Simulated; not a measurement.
# Effective band structure of GdPd3, part 2 of 2

How much of the parent's band structure survives the superstructure in GdPd3? Spin–orbit coupling is left out of the bands unless a step names it.

DFT, LDA+U, plane-wave PAW, default files, scalar-relativistic (the session's first sound run).

So far: The structure; Effective bands.

The database entry behind the starting cell differs from later determinations by our own check (about 0.3 % short), so it need not match the best structure at ambient conditions.

### Step 2. Effective bands (continued)

This run's widths, added to any smearing of the DOS itself: Gaussian 0.45 eV, Lorentzian 0.1 eV plus 0.08 an eV of depth. Intensity against binding energy, zero at the Fermi level; values in % of the maximum within 13 eV:

```csv
binding energy (eV),21.2 eV,150 eV,600 eV,1486.7 eV,8047.8 eV
-1,1.56,0.346,1.05,1.75,2.05
0,18.5,1.71,9.38,17.3,20.4
1,51.2,4.85,28.6,51.6,52.1
2,99.4,9.21,55.2,99.5,99.5
3,68.1,6.78,38.0,68.2,68.7
4,63.8,6.66,33.6,60.7,67.5
5,9.51,4.24,8.03,12.0,15.3
6,2.64,14.6,15.5,15.7,9.01
7,3.87,98.6,98.6,93.0,31.0
8,0.994,12.6,12.8,12.4,5.54
9,0.522,3.29,3.49,3.60,2.80
10,0.352,1.49,1.66,1.85,2.42
11,0.259,0.859,0.998,1.23,2.51
12,-,0.564,0.692,0.971,2.88
13,-,0.406,0.534,0.873,3.52
14,-,0.315,0.453,0.887,4.56
15,-,0.264,0.429,1.02,6.30
16,-,0.244,0.465,1.34,9.46
17,-,0.264,0.611,2.10,16.1
18,-,0.379,1.07,4.18,33.9
19,-,0.829,2.70,11.3,94.0
20,-,1.08,3.62,15.4,129
21,-,0.890,2.97,12.6,105
22,-,0.983,3.31,14.1,119
23,-,0.438,1.41,5.92,49.3
```

Maxima picked by a test of local sharpness, so broad peaks and shoulders can be missing; peaks within 0.45 eV of a curve's cut are left out. Valence peaks, by row:

```csv
photon energy (eV),binding energy (eV),height (% of the maximum within 13 eV),main shell,its share (%)
21.2,3.65,74.2,Pd 4d,84.41
21.2,1.95,100,Pd 4d,89.96
150,6.95,100,Gd 4f,99.88
150,3.65,7.466,Pd 4d,74.72
150,1.95,9.259,Pd 4d,86.54
600,6.95,100,Gd 4f,99.21
600,3.6,40.1,Pd 4d,92.97
600,1.95,55.47,Pd 4d,96.19
1487,21.7,15.33,Gd 5p,98.18
1487,19.7,16.63,Gd 5p,97.77
1487,6.95,94.41,Gd 4f,98.39
1487,3.6,72.27,Pd 4d,92.34
1487,1.95,100,Pd 4d,95.52
8048,21.7,128.6,Gd 5p,99.78
8048,19.7,139,Gd 5p,99.73
8048,6.95,31.47,Gd 4f,91.36
8048,3.7,76.85,Pd 4d,80.33
8048,1.95,100,Pd 4d,89.45
8048,0.55,45.06,Pd 4d,79.74
```

Shapes are the site's partial DOS without matrix elements, which overweights lines from ligand s bands. The intensity, Pd L-beta2 by emission energy less the core level's binding energy, zero at the Fermi level; read off at these points:

```csv
emission energy less the core level's binding energy (eV),"intensity, Pd L-beta2 (% of the unpolarised maximum)"
-23.00,0.678
-22.50,0.738
-22.00,0.796
-21.50,0.849
-21.00,0.897
-20.50,0.945
-20.00,0.991
-19.50,1.03
-19.00,1.05
-18.50,1.06
-18.00,1.09
-17.50,1.12
-17.00,1.17
-16.50,1.23
-16.00,1.31
-15.50,1.40
-15.00,1.51
-14.50,1.63
-14.00,1.77
-13.50,1.93
-13.00,2.11
-12.50,2.33
-12.00,2.58
-11.50,2.88
-11.00,3.24
-10.50,3.66
-10.00,4.18
-9.50,4.83
-9.00,5.63
-8.50,6.66
-8.00,8.01
-7.50,9.79
-7.00,12.2
-6.50,15.6
-6.00,20.5
-5.50,27.9
-5.00,38.8
-4.50,53.7
-4.00,69.9
-3.50,83.3
-3.00,92.6
-2.50,98.5
-2.12,99.9
-2.00,99.5
-1.50,92.1
-1.00,77.9
-0.50,61.4
0.00,45.3
0.50,32.1
1.00,22.9
```

Window up to 4.7 eV. Shell moments, by row:

```csv
element,shell,occupied states an atom,centre of occupied part (eV),rms width of occupied part (eV),centre up to the window's top (eV),rms width up to the window's top (eV)
Gd,6s,1.258,-3.646,2.459,-2.635,3.082
Gd,5p,5.868,-20.69,1.067,-20.69,1.067
Gd,6p*,0.3182,-2.451,1.296,0.7337,2.655
Gd,5d,2.615,-2.789,1.945,0.9314,3.034
Gd,4f,7.051,-6.901,0.5481,-1.514,5.499
Pd,5s,0.04115,-4.136,2.252,-3.25,3.123
Pd,5p*,0.2221,-2.358,1.791,1.161,2.561
Pd,4d,9.375,-2.467,1.528,-2.206,1.881
```

Shapes are the site's partial DOS without matrix elements, which overweights lines from ligand s bands. Emission peaks, by row:

```csv
line,energy (eV),height (%)
Pd L-beta2,-2.15,100
```

Spin density in the ac plane at fractional y = 0.000, with atoms of Gd and Pd within 0.2 Å of it.

Values in e/Å³, 14 rows by 14 columns, each cell a mean:
```
10  6  1  0  0  0  0  0  0  0  0  0  3  8
 4  2  0  0  0  0  0  0  0  0  0  0  1  3
 0  0  0  0  0  0  0  0  0  0  0  0  0  0
 0  0  0  0  0  0  0  0  0  0  0  0  0  0
 0  0  0  0  0  0  0  0  0  0  0  0  0  0
 0  0  0  0  0  0  0  0  0  0  0  0  0  0
 0  0  0  0  0  0  0  0  0  0  0  0  0  0
 0  0  0  0  0  0  0  0  0  0  0  0  0  0
 0  0  0  0  0  0  0  0  0  0  0  0  0  0
 0  0  0  0  0  0  0  0  0  0  0  0  0  0
 0  0  0  0  0  0  0  0  0  0  0  0  0  0
 2  1  0  0  0  0  0  0  0  0  0  0  0  1
 9  5  1  0  0  0  0  0  0  0  0  0  2  6
14  9  2  0  0  0  0  0  0  0  0  0  4 10
```
Columns run along a (4.1 Å), rows up along c (4.1 Å). Atoms in or near the plane, at fractional coordinates: Gd at (0.00, 0.00), Pd at (0.50, 0.50).

Valence density in the ac plane at fractional y = 0.000, with atoms of Gd and Pd within 0.2 Å of it. It is the smooth field of the valence electrons, not physical close to the nuclei.

Ten even steps from '0' (0 e/Å³) to '9' (14 e/Å³), each cell a mean:
```
86200000000036
43100000000023
10000000000000
00000000000000
00000133210000
00000377520000
00001499730000
00001489730000
00000144310000
00000011000000
00000000000000
22000000000012
75200000000036
97200000000148
```
Columns run along a (4.1 Å), rows up along c (4.1 Å). Atoms in or near the plane, at fractional coordinates: Gd at (0.00, 0.00), Pd at (0.50, 0.50).

ELF of down spins in the ac plane at fractional y = 0.000, with atoms of Gd and Pd within 0.2 Å of it. It is the smooth field of the valence electrons, not physical close to the nuclei.

Ten even steps from '_' (0.09) to '@' (0.87), each cell a mean:
```
++%%@@**____....____::%%@@##
@@@@%%==____......__..++@@@@
%%##==..__..........__..++%%
--::____..::------::..__..::
______..--==++++++==::..____
____..::==++====++++--....__
......::==++--::==++--......
__....::==++==--==++--......
____....--++++++++==::..____
..____..::--======--..______
##**::__....::::::..__..==**
@@@@##::__........____==%%@@
##@@@@**____....____::##@@%%
..##@@##..____..____--%%@@++
```
Columns run along a (4.1 Å), rows up along c (4.1 Å). Atoms in or near the plane, at fractional coordinates: Gd at (0.00, 0.00), Pd at (0.50, 0.50).

The spectra weight each projected shell by its atomic cross section (Dirac–Hartree–Slater) and angular factor, for unpolarised light with the analyser at 90° from the beam. Broadening, on top of any smearing of the DOS itself: a Gaussian of 0.45 eV and a Lorentzian of 0.1 eV plus 0.08 times the binding energy (full widths), Fermi edge at 77 K. Curves are cut 10 eV under the photon energy, above any shell that the free atom's threshold puts out of reach, or at the lower edge of the window: 11.2 eV at 21.2 eV, 23.4 eV at 150 eV, 23.4 eV at 600 eV, 23.4 eV at 1486.7 eV and 23.4 eV at 8047.8 eV. A star in tables and legends marks shells that hold the states left over by the projection (1.8 % of the filled ones), a stand-in for orbitals that the files don't project on. Dipole terms alone, which is rough above 3 keV; no background, satellites or final-state effects.

Share of each shell in the spectrum's area (%), by photon energy:

```csv
shell,21.2 eV,150 eV,600 eV,1486.7 eV,8047.8 eV
Gd 6s,0.0,0.2,0.1,0.3,1.9
Gd 5p,0.0,3.1,5.4,14.8,63.5
Gd 5d,12.9,0.2,1.2,2.6,3.0
Gd 4f,1.0,81.0,40.7,23.7,3.7
Pd 4d,85.9,15.6,52.5,58.4,27.4
```

Cross sections used, in Mb an electron:

```csv
shell,21.2 eV,150 eV,600 eV,1486.7 eV,8047.8 eV
Gd 6s,0.013,0.0052,7.4e-4,1.7e-4,7.6e-6
Gd 5p,-,0.034,0.0074,0.0019,6.0e-5
Gd 5d,3.8,0.0056,0.0039,7.8e-4,6.9e-6
Gd 4f,0.093,0.65,0.049,0.0028,3.4e-6
Pd 4d,2.7,0.037,0.015,0.0016,6.2e-6
```

States with weight above 0.08 nearest the zero at Γ of the zone, within the window kept, -7.0 to 3.5 eV (levels that the program groups as degenerate share a row):

```csv
E (eV),"weight, total",spin
-6.20,0.93,down
-4.90,0.09,up
-4.80,0.10,down
-4.38,0.11,up
-4.33,0.14,down
-2.30,2.43,up
-2.27,2.36,down
-0.97,1.37,down
-0.97,1.41,up
3.45,0.40,down
```

States with weight above 0.08 nearest the zero at X of the zone, within the window kept, -7.0 to 3.5 eV (levels that the program groups as degenerate share a row):

```csv
E (eV),"weight, total",spin
-4.33,0.95,down
-2.30,0.19,up
-2.27,0.21,down
-0.97,0.21,down
-0.97,0.20,up
-0.47,0.33,down
-0.45,0.33,up
-0.02,1.00,down
0.00,1.00,up
3.45,0.87,down
```

At this lattice the functional leaves a pressure of -4.7 GPa, which narrows the bands against the functional's own equilibrium. At the Fermi level the DOS is 1.59 states/eV a cell, and on the broadened curves Pd 4d holds 44 % of the total there.

### Step 3. With r²SCAN

This step: DFT, r2SCAN+U, plane-wave PAW, default files, scalar-relativistic.

The run is repeated with r²SCAN on the same cell, to see how much the levels hang on the functional.

Contents of input.yaml:

```yaml
crystal:
  lattice:
    - [4.08, 0.0, 0.0]
    - [0.0, 4.08, 0.0]
    - [0.0, 0.0, 4.08]
  atoms:
    - { symbol: Gd, position: [0.0, 0.0, 0.0], spin: 7.0 }
    - { symbol: Pd, position: [0.5, 0.5, 0.0] }
    - { symbol: Pd, position: [0.5, 0.0, 0.5] }
    - { symbol: Pd, position: [0.0, 0.5, 0.5] }
magnetization:
  spin_polarized: true
kpoints:
  mp_grid: { grid: [8, 8, 8] }
scf:
  occupations: { method: fermi_dirac, width: 0.05 }
  n_extra_bands: 10
hamiltonian:
  xc: r2scan
  pseudopotentials: { kind: paw }
  hubbard: [{ species: Gd, l: f, u_eff: 6 }]
output:
  forces: true
  stress: true
  eigenstates:
    kpoints:
      - [0.0, 0.0, 0.0]
      - [0.0, 0.08333333, 0.0]
      - [0.0, 0.16666667, 0.0]
      - [0.0, 0.25, 0.0]
      - [0.0, 0.33333333, 0.0]
      - [0.0, 0.41666667, 0.0]
      # [... 44 more points ...]
      - [0.16666667, 0.0, 0.0]
      - [0.08333333, 0.0, 0.0]
    e_range: [-9.0, 4.0]
    unfold: { supercell_matrix: [[-1, 1, 1], [1, -1, 1], [1, 1, -1]] }
```

Launch:

```console
$ dft run input.yaml --threads 4 --pin off --max-ram 10240MiB --backend cpu --events-out ev --progress --plain --runs-dir out
```

Numbers of over 12 decimals in the logs are rounded to 6 here.

What it wrote:

```text
[...]
Crystal: 4 atoms, lattice volume = 67.917 Å³
Basis set: ecut = 500 eV, 1743 PW (Γ), exchange–correlation on 120×120×120 points (64 copies of the dense FFT grid, shifted against one another)
Bands: 46, of which v1, the nominal top of the filled ones, is band 36 counted from 1 (35 counted from 0)
Symmetry: 48 space group operations
[...]
k-points: 35 of 512
[...]
Starting moments: Σ|m| = 7 μB on 1 of 4 sites
[...]
SCF iter   1: F=—  HF=-30318.912844 eV  |F-HF|=—  |Δ(HF+E_count)|=         —  Δρ=1.53e-1 (↑1.53e-1 ↓1.42e-1)  dr2=9.25e1  dr2_τ=7.72e-1  dr2_m=2.69e-1  M=7.132 μB ∫|m|=7.498 μB  β_m=1.00  ethr=3.10e-3  ⟨swp⟩=5.7  Hψ=10717  notcnv=0
[...]
SCF iter  16: F=-30306.720348 eV  HF=-30306.720348 eV  |F-HF|=6.05e-8  |Δ(HF+E_count)|=   1.83e-7  Δρ=3.29e-6 (↑3.08e-6 ↓3.29e-6)  dr2=1.97e-8  dr2_τ=4.21e-10  dr2_m=8.50e-11  M=7.078 μB ∫|m|=7.354 μB  ethr=5.01e-11  ⟨swp⟩=9.3  Hψ=13022  notcnv=0
SCF 1 converged in 16 iterations: F = -30306.720348 eV  dr2 = 1.97e-8
[...]
this state was not tested for a lower state beside it, because the mixer in use, unlike msr1, does not test its closes by its own steps (another_mixer; see scf.mixing.algorithm and scf.lower_state_search)
NSCF: frozen V_eff on 52 k-points
SCF converged after 16 iterations
Magnetization: 7.0775 μB (39.5388 up, 32.4612 down)
Absolute magnetization: 7.3543 μB (∫|ρ↑−ρ↓|, with the PAW one-centre terms)
[...]
Per-site moments (μB) at R_I (Å): [(7.060514, 1.190061), (-0.040659, 1.190061), (-0.040659, 1.190061), (-0.040659, 1.190061)]
Free energy (F): -30306.720348 eV
[...]
Internal energy: -30306.708429 eV  (E = F + TS)
E sigma→0 (E₀):  -30306.714389 eV
Entropy (-TS):   -0.011919 eV (-2.980 meV/atom)
Fermi energy:    18.800379 eV
[...]
--- Stress (GPa, compression-positive) ---
        4.264428       0.000000       0.000000
        0.000000       4.264428       0.000000
        0.000000       0.000000       4.264428
  P = ⅓ Tr σ = 4.2644 GPa (42.644 kbar)
--- Band table (eV; the first three rows and the last of 70) ---
  k-point 0 ↑: bands = [... 32 lower, 16.3526, 17.7008, 17.7008, 18.2447, 18.7475, 18.7475, 18.7475, 22.4770, ... 6 higher]
  k-point 1 ↑: bands = [... 32 lower, 16.4224, 17.6075, 17.7166, 18.1428, 18.4415, 18.4415, 18.7478, 21.3244, ... 6 higher]
  k-point 2 ↑: bands = [... 32 lower, 16.5972, 17.3613, 17.7142, 17.7379, 17.7379, 17.8869, 18.7486, 19.7090, ... 6 higher]
  k-point 34 ↓: bands = [... 32 lower, 21.5498, 21.5498, 21.5498, 21.8601, 21.8601, 21.8601, 24.2066, 24.2066, ... 6 higher]
Occupation matrices written to <dir>
```

It took 15 s on 4 threads of Arm Neoverse V2, shared host; peak memory 0.75 GiB.

Numbers from this step:

```
free energy             : -30306.7203 eV
energy at zero smearing : -30306.7144 eV
smearing term TS        : 0.01192 eV
Fermi energy            : 18.80 eV
magnetization           : 7.078 μB
absolute magnetization  : 7.354 μB
site moments            : 7.061, -0.04066, -0.04066, -0.04066 μB
pressure                : 4.264 GPa
```

A(k,E), total, spin up over k along the path and E. Zero: Fermi level.

Ten even steps from '0' (0.03 eV⁻¹) to '9' (2.33 eV⁻¹), each cell a mean:
```
010013122121110000010110100031
001131101112211000012233211210
001211000112210000011242222100
000001000000000000000100000000
000001000000000000000000000000
000000000000000000000100000000
000021431000000000000111012224
111124343210100111101332210133
664443114322214666634102111231
237740002454686322366212333300
995211001145557999997665522210
443200001158644444422344366100
002310002445631000011112664300
001552125431231000011002334631
012357664200022000134333000266
002003431000003000121220000024
021000100000001201300000000000
330000000000000334100000000000
210000000000000122000000000000
444444444444444444444444444444
556665555666666555565555666655
000000000000000000000000000000
```
Columns: k along the path (Å⁻¹) from 0 to 6.91 (not evenly spaced); rows upwards: E (eV) from -8.7 to 3.59.

Peaks of A(k,E) at the labelled points: for each region the eleven nearest the zero at most, each over 6 % of that point's highest, and the highest may be left out; weight and spread sum the levels within three half widths or 0.3 eV, so near peaks share levels. Peaks of the spectral function, the first 40 of 46 rows:

```csv
point,weight on,E (eV),A (1/eV),weight near the peak,rms spread of levels (eV)
Γ,total,-7.66,2.869,1.752,0.008
Γ,total,-6.42,2.15,1.869,0.141
Γ,total,-6.24,2.122,1.869,0.141
Γ,total,-5.06,0.48,0.437,0.259
Γ,total,-4.56,0.558,0.437,0.259
Γ,total,-2.44,7.728,4.787,0.003
Γ,total,-1.12,4.562,2.768,0.011
X,total,-7.66,2.814,1.749,0.008
X,total,-5.04,2.466,3.854,0.244
X,total,-4.58,4.355,3.854,0.244
X,total,-2.44,0.745,0.404,0.003
X,total,-1.08,0.943,1.077,0.258
X,total,-0.54,1.608,3.077,0.37
X,total,-0.08,3.321,2.667,0.219
U,total,-7.68,2.79,1.748,0.015
U,total,-4.28,2.819,2.065,0.182
U,total,-3.56,3.059,2.188,0.165
U,total,-2.82,0.807,0.258,0.017
U,total,-1.5,3.396,2.727,0.225
U,total,-0.58,1.611,1.493,0.287
U,total,2.78,0.613,0.703,0.33
U,total,3.34,1.088,1.294,0.395
K,total,-7.68,2.79,1.748,0.015
K,total,-4.28,2.819,2.065,0.182
K,total,-3.56,3.059,2.188,0.165
K,total,-2.82,0.807,0.258,0.017
K,total,-1.5,3.396,2.727,0.225
K,total,-0.58,1.611,1.493,0.287
K,total,2.78,0.613,0.703,0.33
K,total,3.34,1.088,1.294,0.395
L,total,-7.66,2.8,1.75,0.014
L,total,-4.8,2.547,2,0.178
L,total,-2.98,2.71,1.5,0.02
L,total,-2.26,3.727,2.5,0.076
L,total,-0.42,2.455,1.5,0.026
L,total,1,0.88,0.5,0.057
L,total,2.28,1.678,2.25,0.228
L,total,2.76,2.938,3,0.285
W,total,-7.68,2.76,1.748,0.026
W,total,-3.82,3.127,2.139,0.192
```

Levels are drawn here with a half width of 0.2 eV, so heights of A(k,E) don't compare between steps with other widths.

### Step 4. Summary of results

```yaml
least_gap_of_the_main_run_on_its_meshes_and_path: under 0.05 eV or none
weight_of_the_stored_levels_near_the_edges_6_ev_each_way_at_most_held_by_levels_of_under_half_a_state: 42 %, in 19.6 levels a point
strongest_listed_peak_within_13_ev_of_the_zero_at_1486p7_ev: 1.9 eV binding, mostly Pd 4d
strongest_listed_peak_within_13_ev_of_the_zero_at_21p2_ev: 1.9 eV binding, mostly Pd 4d
gd_4f_centre_of_the_filled_part: -6.90 eV (7.1 states an atom)
```

What this shows: In GdPd3, 29 % of the unfolded weight of the stored levels near the edges (6 eV each way at most) lies in levels of weight 0.8 or more, which follow one band of the small cell, and 42 % in levels under 0.5 (counting the strongest levels, 40 or so a point); close or degenerate levels can share a band's weight without a visible splitting, and the cell has no clear gap on its mesh. At 21.2 eV the valence spectrum has its highest listed peaks within 10.8 eV at 1.9 eV (Pd 4d) and 3.6 eV (Pd 4d). At 1486.7 eV the valence spectrum has its highest listed peaks within 13 eV at 1.9 eV (Pd 4d), 3.6 eV (Pd 4d) and 7.0 eV (Gd 4f). The shell named is the one with most of the intensity, cross sections included, not always the one with most states there. The state is magnetic, reached from one typed start; no other magnetic start was tried. Band theory can't give the multiplets or the screened and unscreened peaks that open f shells show in photoemission, so the f part is a rough guide. Spin–orbit coupling is left out, which matters for the heavy atoms here. The small cell is a construct: the lattice that results if the sites told apart by the superstructure are taken as alike. No such crystal need exist. Point labels of the unfolded spectra are those of the small cell's ideal zone; band tables of other cells use their own zones, and a strained cell shifts the points a little. In an ordered cell, fractional weights come from the new period, which folds the small cell's bands onto each other and mixes them.

[Logs are printed without paths, hosts, clocks, repeated set-up lines and the standing remarks that a program may print on its own settings, such as how far it seeks lower states.]

[Hosts, paths, dates, database ids (printed as entryN), source tags and the programs' standing remarks are cut or masked in the printed files.]

[Maps of the electrostatic potential energy from the program leave out the sawtooth potential of an applied field or a dipole correction, so their vacuum need not be flat; work functions include it.]
